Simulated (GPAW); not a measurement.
## GaAs (P6_3mc): changed settings of a GW run in GPAW

A base run on GaAs (P6_3mc), then changed inputs.

Method: LDA and many-body steps on it, plane waves, in GPAW 26.7.0.

Most raw output is cut from this account.

### 1. The structure

It takes space group P6_3mc (No. 186, hexagonal). The conventional cell has a = 3.994 Å, b = 3.994 Å, c = 6.586 Å, α = 90.00°, β = 90.00°, γ = 120.00°. Ga has 4 As at 2.45 to 2.46 Å nearest. As has 4 Ga at 2.45 to 2.46 Å nearest. Farther neighbours are not listed.

Structure file:

```cif
data_structure
_symmetry_space_group_name_H-M 'P6_3mc'
_symmetry_Int_Tables_number 186
_cell_length_a 3.9936
_cell_length_b 3.9936
_cell_length_c 6.5861
_cell_angle_alpha 90.000
_cell_angle_beta 90.000
_cell_angle_gamma 120.000
_cell_volume 90.97
loop_
_atom_site_label
_atom_site_type_symbol
_atom_site_symmetry_multiplicity
_atom_site_Wyckoff_symbol
_atom_site_fract_x
_atom_site_fract_y
_atom_site_fract_z
_atom_site_occupancy
Ga1 Ga 2 b 0.33333 0.66667 0.00000 1
As1 As 2 b 0.33333 0.66667 0.37402 1
```

The cell and positions are those that the Materials Project relaxed with its own functionals (PBE, PBE+U or r2SCAN), kept fixed. This is not the form that GaAs usually takes at ambient conditions.

### 2. Base

This step: GPAW 26.7.0; G0W0 on LDA, plane waves, PAW.

G0W0 replaces the xc potential by the self-energy, built once from these orbitals. Only a window of levels is corrected, while the sums run over the empty bands that the input names.

File run.py:

```python
import json
import numpy as np
from gpaw.mpi import world
from gpaw.response.g0w0 import G0W0

gw = G0W0('full.gpw',
    filename='gw',
    kpts=[0],
    bands=(6, 10),
    ecut=60,
    nbands=96,
    integrate_gamma='WS',
    ppa=True)
gw.calculate()
res = {mode: {k: v for k, v in r.items() if k != 'sigma_eskwn'}
       for mode, r in gw.all_results.items()}

if world.rank == 0:
    with open('result.json', 'w') as f:
        json.dump(res, f, default=lambda x: x.tolist())
```

On the command line:

```
$ mpirun -n 4 gpaw python run.py
```

Wall time 15 s (4 MPI ranks of Intel Xeon Platinum 8259CL at 2.50GHz (Skylake/Cascade Lake), shared host); peak memory 1.1 GiB; 58 s of CPU time.

Numbers from this step:

```
G0W0 gap on the points computed              : 1.389 eV
least direct G0W0 gap on the computed points : 1.389 eV
Z at the valence top                         : 0.7887
Z at the conduction bottom                   : 0.7960
starting gap on the mesh                     : 0.3115 eV
k of the valence top                         : 0, 0, 0
k of the conduction bottom                   : 0, 0, 0
```

The gap on the mesh goes from 0.31 eV to 1.39 eV, a correction of +1.08 eV.

### 3. Low response cutoff

Changes to run.py since step 2:

```diff
@@ -9,4 +9,4 @@
     bands=(6, 10),
-    ecut=60,
-    nbands=96,
+    ecut=20,
+    nbands=147,
     integrate_gamma='WS',
```

On the command line:

```
$ mpirun -n 4 gpaw python run.py
```

The job ended after 17 s (4 MPI ranks; peak memory 1.3 GiB).

Numbers from this step:

| Item | Value |
| --- | --- |
| G0W0 gap on the points computed | 1.177 eV |
| least direct G0W0 gap on the computed points | 1.177 eV |
| Z at the valence top | 0.8024 |
| Z at the conduction bottom | 0.8060 |
| starting gap on the mesh | 0.3115 eV |
| k of the valence top | 0, 0, 0 |
| k of the conduction bottom | 0, 0, 0 |

### 4. Correction for sheets without truncation

Changes to run.py since step 3:

```diff
@@ -9,6 +9,7 @@
     bands=(6, 10),
-    ecut=20,
+    ecut=80,
     nbands=147,
-    integrate_gamma='WS',
-    ppa=True)
+    integrate_gamma='sphere',
+    ppa=True,
+    q0_correction=True)
 gw.calculate()
```

On the command line:

```
$ mpirun -n 4 gpaw python run.py
```

It took 15 s on 4 MPI ranks; peak memory 0.58 GiB.

The run stopped with an error after 15 s.

The fault put into this input: correction for sheets without truncation.

### 5. The runs together

Times are wall times on 4 MPI ranks of Intel Xeon Platinum 8259CL at 2.50GHz (Skylake/Cascade Lake), shared host, good to a factor of about two.

```
                run   mesh  bands  screening cutoff (eV)  DFT gap (eV)  gap on the mesh (eV)  direct (eV)  time
               base  3×3×2     96                     60         0.312                 1.389        1.389  15 s
low response cutoff  3×3×2    147                     20         0.312                 1.177        1.177  17 s
```

### 6. Summary of results

| Quantity | Value |
| --- | --- |
| base | 1.389 eV |
| low response cutoff | 1.177 eV |
| known limits | not at the basis limit; no spin-orbit coupling; coarse k mesh |

**Reading.** Low response cutoff: −0.212 eV against base (keys changed: ecut_chi and nbands; the shift is their joint effect). Bands and cutoff are finite, so the gap is not at the basis limit. The miss can reach some tenths of an eV and take either sign; the mesh is an error of its own. These stock PAW sets were not made for GW; the filled d or f shell of As and Ga lies in the frozen core, which bears on start and correction. In the G0W0 runs levels were corrected at 1 k point alone, so a gap called «on the mesh» is the least over those, and an edge elsewhere would be missed. The 3×3×2 mesh is coarse for this cell, which bears on the long-range parts of exchange and screening. The many-body steps are scalar-relativistic: spin-orbit coupling is not in them.

[Paths, hosts, dates, memory and timing lines, banners, echoed tables and standing remarks are left out of the program output.]

[Logs are printed without paths, hosts, clocks, repeated set-up lines and the standing remarks that a program may print on its own settings, such as how far it seeks lower states.]

[Runs of the session that timed out or met a known fault of the program may be left out.]

[Hosts, paths, dates, database ids (printed as entryN), source tags and the programs' standing remarks are cut or masked in the printed files.]
